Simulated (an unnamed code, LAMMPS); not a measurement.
# Charge trapping in glassy 74TiO2-26ZrO2 (mol %) (105 atoms)

Aim: add and remove one electron in glassy 74TiO2-26ZrO2 (mol %) (105 atoms), with atoms held and relaxed, and read trapping energy and localisation.

Main program and level: unnamed code; Kohn-Sham DFT, PBE, PAW (set soft_2), plane waves.

## 1. The structure

The cell holds 105 atoms: 26 Ti, 9 Zr and 70 O. Its edges and angles: a = 11.114 Å, b = 11.114 Å, c = 11.114 Å, α = 90.0°, β = 90.0°, γ = 90.0°. 105 atoms (26 Ti, 9 Zr, 70 O) placed at random at 3.98 g/cm³, melted at 4000 K for 10 ps at fixed volume with the Morse and Coulomb pair potential with partial charges (Pedone, Malavasi, Menziani, Cormack and Segre, J. Phys. Chem. B 110, 11780 (2006)). Quenched from 4000 K to 300 K at 50 K/ps and fixed volume, held 10 ps at zero pressure, then minimised at fixed cell.

What the set-up can't give: The quench rate of 50 K/ps is many orders above laboratory rates, so the cell is likely richer in defects and strain than a real sample. The network of bonds at the start is that of the classical potential that made the cell, and needn't be the one that DFT or experiment would give. The Brillouin zone is sampled at Γ only, in a cell whose shortest periodic width is 11 Å.

## 2. Single point at the start

The forces at the start show how far the geometry lies from a minimum of this functional.

Input file input.yaml:

```yaml
crystal:
  lattice:
    - [11.1141, 0.0, 0.0]
    - [0.0, 11.1141, 0.0]
    - [0.0, 0.0, 11.1141]
  atoms:
    - { symbol: Ti, position: [0.86794, 0.88598, 0.79764] }
    - { symbol: Ti, position: [0.87198, 0.57649, 0.70355] }
    - { symbol: Ti, position: [0.28944, 0.30289, 0.99778] }
    - { symbol: Ti, position: [0.88033, 0.68896, 0.41044] }
    - { symbol: Ti, position: [0.56203, 0.62562, 0.37892] }
    - { symbol: Ti, position: [0.28408, 0.20134, 0.29864] }
    - { symbol: Ti, position: [0.61877, 0.71051, 0.87126] }
    - { symbol: Ti, position: [0.40928, 0.48749, 0.81434] }
    - { symbol: Ti, position: [0.73941, 0.74602, 0.13237] }
    - { symbol: Ti, position: [0.22786, 0.91054, 0.59702] }
    - { symbol: Ti, position: [0.44268, 0.36643, 0.52713] }
    - { symbol: Ti, position: [0.16787, 0.47244, 0.63948] }
    - { symbol: Ti, position: [0.5669, 0.31727, 0.17208] }
    - { symbol: Ti, position: [0.02903, 0.46436, 0.01694] }
    - { symbol: Ti, position: [0.64154, 0.02974, 0.27175] }
    - { symbol: Ti, position: [0.45973, 0.8395, 0.11725] }
    - { symbol: Ti, position: [0.5972, 0.18873, 0.89358] }
    - { symbol: Ti, position: [0.86353, 0.99737, 0.49211] }
    - { symbol: Ti, position: [0.25878, 0.9665, 0.91889] }
    - { symbol: Ti, position: [0.60371, 0.11438, 0.57846] }
    - { symbol: Ti, position: [0.35249, 0.54996, 0.16994] }
    - { symbol: Ti, position: [0.10606, 0.95151, 0.31173] }
    - { symbol: Ti, position: [0.73723, 0.40501, 0.4385] }
    - { symbol: Ti, position: [0.7219, 0.47004, 0.93879] }
    - { symbol: Ti, position: [0.51029, 0.81253, 0.61233] }
    - { symbol: Ti, position: [0.79724, 0.2705, 0.6754] }
    - { symbol: Zr, position: [0.12299, 0.68726, 0.82745] }
    - { symbol: Zr, position: [0.02951, 0.78066, 0.09399] }
    - { symbol: Zr, position: [0.02941, 0.18367, 0.89063] }
    - { symbol: Zr, position: [0.06399, 0.43665, 0.34904] }
    - { symbol: Zr, position: [0.31581, 0.17536, 0.71159] }
    - { symbol: Zr, position: [0.84926, 0.02197, 0.0705] }
    - { symbol: Zr, position: [0.07696, 0.1994, 0.53206] }
    - { symbol: Zr, position: [0.21662, 0.68752, 0.38534] }
    - { symbol: Zr, position: [0.84712, 0.29718, 0.1918] }
    - { symbol: O, position: [0.70102, 0.04293, 0.44156] }
    - { symbol: O, position: [0.07484, 0.61931, 0.00198] }
    - { symbol: O, position: [0.94461, 0.74045, 0.8074] }
    - { symbol: O, position: [0.93934, 0.01406, 0.8878] }
    - { symbol: O, position: [0.06505, 0.39077, 0.53694] }
    - { symbol: O, position: [0.2718, 0.33975, 0.6111] }
    - { symbol: O, position: [0.30391, 0.46787, 0.03499] }
    - { symbol: O, position: [0.89718, 0.26546, 0.79667] }
    - { symbol: O, position: [0.46294, 0.13113, 0.82467] }
    - { symbol: O, position: [0.04032, 0.5386, 0.73014] }
    - { symbol: O, position: [0.67869, 0.27567, 0.53122] }
    - { symbol: O, position: [0.72642, 0.61653, 0.02792] }
    - { symbol: O, position: [0.37152, 0.9336, 0.02172] }
    - { symbol: O, position: [0.50842, 0.92635, 0.24526] }
    - { symbol: O, position: [0.77058, 0.56284, 0.39623] }
    - { symbol: O, position: [0.8943, 0.17435, 0.57009] }
    - { symbol: O, position: [0.68809, 0.1477, 0.71647] }
    - { symbol: O, position: [0.14083, 0.26356, 0.36104] }
    - { symbol: O, position: [0.87875, 0.66846, 0.57488] }
    - { symbol: O, position: [0.2141, 0.52581, 0.26637] }
    - { symbol: O, position: [0.55525, 0.4726, 0.4505] }
    - { symbol: O, position: [0.2811, 0.25475, 0.14933] }
    - { symbol: O, position: [0.86561, 0.83601, 0.01934] }
    - { symbol: O, position: [0.89045, 0.70707, 0.20829] }
    - { symbol: O, position: [0.93794, 0.19363, 0.05834] }
    - { symbol: O, position: [0.81587, 0.43134, 0.62523] }
    - { symbol: O, position: [0.86963, 0.85212, 0.4123] }
    - { symbol: O, position: [0.11662, 0.34233, 0.95736] }
    - { symbol: O, position: [0.49818, 0.26721, 0.0241] }
    - { symbol: O, position: [0.73669, 0.58797, 0.79792] }
    - { symbol: O, position: [0.71697, 0.83386, 0.81249] }
    - { symbol: O, position: [0.62909, 0.69248, 0.24687] }
    - { symbol: O, position: [0.4644, 0.45173, 0.66797] }
    - { symbol: O, position: [0.39922, 0.64667, 0.34634] }
    - { symbol: O, position: [0.99327, 0.42118, 0.16958] }
    - { symbol: O, position: [0.50362, 0.74196, 0.75592] }
    - { symbol: O, position: [0.00986, 0.04757, 0.41943] }
    - { symbol: O, position: [0.87992, 0.94575, 0.64586] }
    - { symbol: O, position: [0.33732, 0.33054, 0.8423] }
    - { symbol: O, position: [0.00835, 0.95814, 0.17024] }
    - { symbol: O, position: [0.89467, 0.35213, 0.36816] }
    - { symbol: O, position: [0.58245, 0.79298, 0.01701] }
    - { symbol: O, position: [0.23338, 0.04867, 0.28952] }
    [... 21 atom lines left out ...]
    - { symbol: O, position: [0.22566, 0.07811, 0.55565] }
    - { symbol: O, position: [0.69825, 0.09764, 0.98241] }
    - { symbol: O, position: [0.03068, 0.61769, 0.38888] }
    - { symbol: O, position: [0.37406, 0.70097, 0.11768] }
    - { symbol: O, position: [0.46393, 0.20322, 0.58881] }
    - { symbol: O, position: [0.65846, 0.34058, 0.84736] }
kpoints:
  mp_grid: { grid: [1, 1, 1] }
hamiltonian:
  xc: pbe
scf:
  occupations: { method: gaussian, width: 0.05 }
output:
  forces: true
```

Started as:

```bash
> dft run input.yaml --threads 4 --pin off --max-ram 8192MiB --backend cpu --events-out ev --progress --plain --runs-dir out
```

Numbers of over 12 decimals in the logs are rounded to 6 here.

Output:

```text
[...]
Pseudopotentials: kind: paw
Pseudopotential: Ti, paw, valence charge 12, recommended cutoff 420 eV (normal), Ti.paw
Pseudopotential: Zr, paw, valence charge 12, recommended cutoff 420 eV (normal), Zr.paw
Pseudopotential: O, paw, valence charge 6, recommended cutoff 420 eV (normal), O.paw
[...]
Crystal: 105 atoms, lattice volume = 1372.849 Å³
Basis set: ecut = 420 eV, 26865 PW (Γ), exchange–correlation on 150×150×150 points (8 copies of the dense FFT grid, shifted against one another)
Bands: 525, of which v1, the nominal top of the filled ones, is band 420 counted from 1 (419 counted from 0)
Symmetry: 1 space group operations
Space group: P1 (ITA 1), of the structure as read, at distance tolerance 1.1e-4 Å
k-points: 1
[...]
Initial density: superposition of atomic densities (neutral atoms: chi_scale 0, normalization atom), corrected by the library's trained network
Initial wavefunctions: pseudopotential atomic-orbital guess
[...]
SCF iter   1: F=—  HF=-142508.979000 eV  |F-HF|=—  |Δ(HF+E_count)|=         —  Δρ=4.50e-3  dr2=3.05e-1  ethr=1.77e-3  ⟨swp⟩=4.0  Hψ=1950  notcnv=0  defer=23
preconditioner: auto → Resta (q_TF=auto, 2.514 Å⁻¹)  ε∞=6.7  [insulator: Δε(μ)=2.464 eV  Ē_g=9.942 eV  σ=0.050 eV  W_gap=1.00  n_scr=364 (ndim 8)  ℏωp=23.7 eV  f_vac=0.114  D(μ)=0.00/eV (n_scr^D=0)  ε∞_Penn≈6.7]
SCF iter   2: F=—  HF=-142508.949176 eV  |F-HF|=—  |Δ(HF+E_count)|=   2.98e-2  Δρ=2.37e-3  dr2=6.41e-2  ethr=3.63e-5  ⟨swp⟩=3.0  Hψ=1011  notcnv=0  defer=80
SCF iter   3: F=—  HF=-142508.949697 eV  |F-HF|=—  |Δ(HF+E_count)|=   5.21e-4  Δρ=1.17e-3  dr2=2.72e-2  ethr=7.64e-6  ⟨swp⟩=2.0  Hψ=652  notcnv=0  defer=42
automatic band count: iteration 3 solves 486 bands in place of 525: the levels show a gap, and the empty bands left out lie too high to hold charge; the band table lists the bands solved (type scf.n_extra_bands for more)
SCF iter   4: F=—  HF=-142508.948515 eV  |F-HF|=—  |Δ(HF+E_count)|=   1.18e-3  Δρ=4.49e-4  dr2=4.22e-3  ethr=3.24e-6  ⟨swp⟩=2.0  Hψ=645  notcnv=0  defer=42
SCF iter   5: F=—  HF=-142508.948314 eV  |F-HF|=—  |Δ(HF+E_count)|=   2.01e-4  Δρ=2.38e-4  dr2=9.87e-4  ethr=5.02e-7  ⟨swp⟩=2.0  Hψ=645  notcnv=0  defer=42
[...]
SCF iter  11: F=—  HF=-142508.945440 eV  |F-HF|=—  |Δ(HF+E_count)|=   4.09e-7  Δρ=4.07e-6  dr2=2.76e-7  ethr=9.93e-11  ⟨swp⟩=2.0  Hψ=667  notcnv=0  defer=53
SCF iter  12: F=-142508.945440 eV  HF=-142508.945440 eV  |F-HF|=2.71e-9  |Δ(HF+E_count)|=   1.46e-7  Δρ=2.15e-6  dr2=7.87e-8  ethr=1.19e-11  ⟨swp⟩=4.0  Hψ=1520  notcnv=0
SCF 1 converged in 12 iterations: F = -142508.945440 eV  dr2 = 7.87e-8
[...]
SCF converged after 12 iterations
Free energy (F): -142508.945440 eV
Harris-Foulkes:  -142508.945440 eV  (|F-HF|=2.71e-9)
Internal energy: -142508.945440 eV  (E = F + TS)
E sigma→0 (E₀):  -142508.945440 eV
Fermi energy:    7.916826 eV
--- Per-component energies (eV) ---
[...]
Σ components = -142508.945440   (vs F -142508.945440, Δ=0.00e0)
--- Forces (eV/Å), atoms counted from 1 ---
  atom   1  Ti     0.36513413    -0.32789883     0.94480582
  atom   2  Ti    -0.10989414    -0.45714459    -0.41626735
  atom   3  Ti     0.31799068     1.48718488    -0.59430622
  atom   4  Ti     0.01826931    -0.62332600    -0.85274707
[...]
atom 105  O      0.35775450     0.52567474    -0.44728506
  max |Σ_I F_I| component: 1.13e-4 eV/Å
```

Run time: 7.6 s. Hardware: 4 threads of AMD EPYC 9R45, shared host; peak memory 2.2 GiB; 29 s of CPU time.

The r.m.s. force at the start is 0.54 eV/Å.

## 3. Relaxation

With the cell held, the atoms are moved downhill towards a nearby minimum.

Input file input.yaml:

```yaml
crystal:
  lattice:
    - [11.1141, 0.0, 0.0]
    - [0.0, 11.1141, 0.0]
    - [0.0, 0.0, 11.1141]
  atoms:
    [... the 105 atom lines of step 2 ...]
kpoints:
  mp_grid: { grid: [1, 1, 1] }
hamiltonian:
  xc: pbe
scf:
  occupations: { method: gaussian, width: 0.05 }
output:
  forces: true
relax:
  f_tol: 0.05
  max_steps: 120
```

Output:

```text
[...]
Crystal: 105 atoms, lattice volume = 1372.849 Å³
Basis set: ecut = 420 eV, 26865 PW (Γ), exchange–correlation on 150×150×150 points (8 copies of the dense FFT grid, shifted against one another)
Bands: 525, of which v1, the nominal top of the filled ones, is band 420 counted from 1 (419 counted from 0)
Symmetry: 1 space group operations
[...]
k-points: 1
[...]
SCF iter   1: F=—  HF=-142508.979003 eV  |F-HF|=—  |Δ(HF+E_count)|=         —  Δρ=4.50e-3  dr2=3.05e-1  ethr=1.77e-3  ⟨swp⟩=4.0  Hψ=1950  notcnv=0  defer=23
[...]
SCF iter   7: F=-142508.945418 eV  HF=-142508.945410 eV  |F-HF|=7.73e-6  |Δ(HF+E_count)|=   3.62e-5  Δρ=5.27e-5  dr2=4.70e-5  ethr=7.44e-9  ⟨swp⟩=2.0  Hψ=1593  notcnv=0
SCF 1 converged in 7 iterations: F = -142508.945418 eV  dr2 = 4.70e-5
[...]
relax step   1: F+E_penalty+E_count = -142508.94541808 eV  Δ(F+E_penalty+E_count) = +0.000e0 eV  max|allowed force component| = 1.570e0 eV/Å  Δτ_max = 0.0000 Å  (7 SCF iters, dr2 threshold 6.25e-5 eV, accepted)
[...]
relax step   2: F+E_penalty+E_count = -142510.82532974 eV  Δ(F+E_penalty+E_count) = -1.880e0 eV  max|allowed force component| = 1.012e0 eV/Å  Δτ_max = 0.1244 Å  (8 SCF iters, dr2 threshold 1.00e-4 eV, accepted)
[...]
relax step   3: F+E_penalty+E_count = -142511.38266735 eV  Δ(F+E_penalty+E_count) = -5.573e-1 eV  max|allowed force component| = 4.937e-1 eV/Å  Δτ_max = 0.0669 Å  (7 SCF iters, dr2 threshold 6.40e-5 eV, accepted)
relax step   4: F+E_penalty+E_count = -142511.90209371 eV  Δ(F+E_penalty+E_count) = -5.194e-1 eV  max|allowed force component| = 3.209e-1 eV/Å  Δτ_max = 0.2000 Å  (8 SCF iters, dr2 threshold 5.80e-5 eV, accepted)
relax step   5: F+E_penalty+E_count = -142512.01959141 eV  Δ(F+E_penalty+E_count) = -1.175e-1 eV  max|allowed force component| = 3.855e-1 eV/Å  Δτ_max = 0.2000 Å  (9 SCF iters, dr2 threshold 2.45e-5 eV, accepted)
relax step   6: F+E_penalty+E_count = -142512.09042289 eV  Δ(F+E_penalty+E_count) = -7.083e-2 eV  max|allowed force component| = 1.719e-1 eV/Å  Δτ_max = 0.0449 Å  (7 SCF iters, dr2 threshold 6.28e-5 eV, accepted)
relax step   7: F+E_penalty+E_count = -142512.02184016 eV  Δ(F+E_penalty+E_count) = +6.858e-2 eV  max|allowed force component| = 3.987e-1 eV/Å  Δτ_max = 0.2000 Å  (9 SCF iters, dr2 threshold 5.88e-6 eV, rejected (line search))
relax step   8: F+E_penalty+E_count = -142512.10713852 eV  Δ(F+E_penalty+E_count) = -1.672e-2 eV  max|allowed force component| = 1.120e-1 eV/Å  Δτ_max = 0.0682 Å  (12 SCF iters, accepted)
relax step   9: F+E_penalty+E_count = -142512.11013585 eV  Δ(F+E_penalty+E_count) = -2.997e-3 eV  max|allowed force component| = 8.223e-2 eV/Å  Δτ_max = 0.1000 Å  (11 SCF iters, accepted)
relax step  10: F+E_penalty+E_count = -142512.11554983 eV  Δ(F+E_penalty+E_count) = -5.414e-3 eV  max|allowed force component| = 6.422e-2 eV/Å  Δτ_max = 0.0261 Å  (7 SCF iters, dr2 threshold 2.87e-6 eV, accepted)
[...]
relax step  11: F+E_penalty+E_count = -142512.11823165 eV  Δ(F+E_penalty+E_count) = -2.682e-3 eV  max|allowed force component| = 3.594e-2 eV/Å  Δτ_max = 0.0267 Å  (9 SCF iters, accepted)
SCF converged after 9 iterations
Free energy (F): -142512.118232 eV
[...]
Internal energy: -142512.118232 eV  (E = F + TS)
E sigma→0 (E₀):  -142512.118232 eV
Fermi energy:    7.854497 eV
[...]
--- Forces (eV/Å), atoms counted from 1 ---
  atom   1  Ti     0.00790604     0.00106399    -0.00249536
  atom   2  Ti     0.00765309     0.00002653    -0.00060661
  atom   3  Ti     0.01525936    -0.03594280     0.00165590
  atom   4  Ti     0.00944471     0.02405053    -0.00167118
  atom   5  Ti     0.00798396    -0.00237612     0.01200484
  atom   6  Ti     0.00072277    -0.00423949     0.01898037
  atom   7  Ti    -0.00093260     0.00195508    -0.00319434
  atom   8  Ti     0.01206937    -0.00267854    -0.02172439
  atom   9  Ti    -0.00812876     0.00832662     0.01460280
  atom  10  Ti     0.00048118     0.00815494    -0.00319766
  atom  11  Ti     0.01726589    -0.00773037     0.00017525
  atom  12  Ti     0.00208918    -0.02384731     0.00123643
  atom  13  Ti    -0.00707194    -0.00194879     0.01239738
  atom  14  Ti    -0.01956987     0.01561969    -0.01576543
[...]
atom 104  O      0.00636184     0.00798527     0.00316719
  atom 105  O     -0.00599720     0.00311128     0.00681315
  max |Σ_I F_I| component: 1.62e-4 eV/Å
--- Relaxed structure (11 steps of the walk, 10 accepted, 0 SCFs on fresh bases) ---
  F+E_penalty+E_count = -142512.11823165 eV   max|allowed force component| = 3.594e-2 eV/Å
  atoms:
    - { symbol: Ti, position: [0.871800, 0.878151, 0.805356] }
    - { symbol: Ti, position: [0.874413, 0.571193, 0.690743] }
    - { symbol: Ti, position: [0.297131, 0.319337, 1.000199] }
    - { symbol: Ti, position: [0.875979, 0.691326, 0.401044] }
[...]
- { symbol: O, position: [0.672415, 0.334440, 0.829882] }
```

Run time: 61 s. Hardware: 4 threads; peak memory 2.2 GiB; 3.8 min of CPU time.

The relaxation converged after 11 steps, 3.17 eV below its start, with a largest force component of 0.036 eV/Å.

[end of part 1 of 5]

[Logs are printed without paths, hosts, clocks, repeated set-up lines and the standing remarks that a program may print on its own settings, such as how far it seeks lower states.]

[Hosts, paths, dates, database ids (printed as entryN), source tags and the programs' standing remarks are cut or masked in the printed files.]
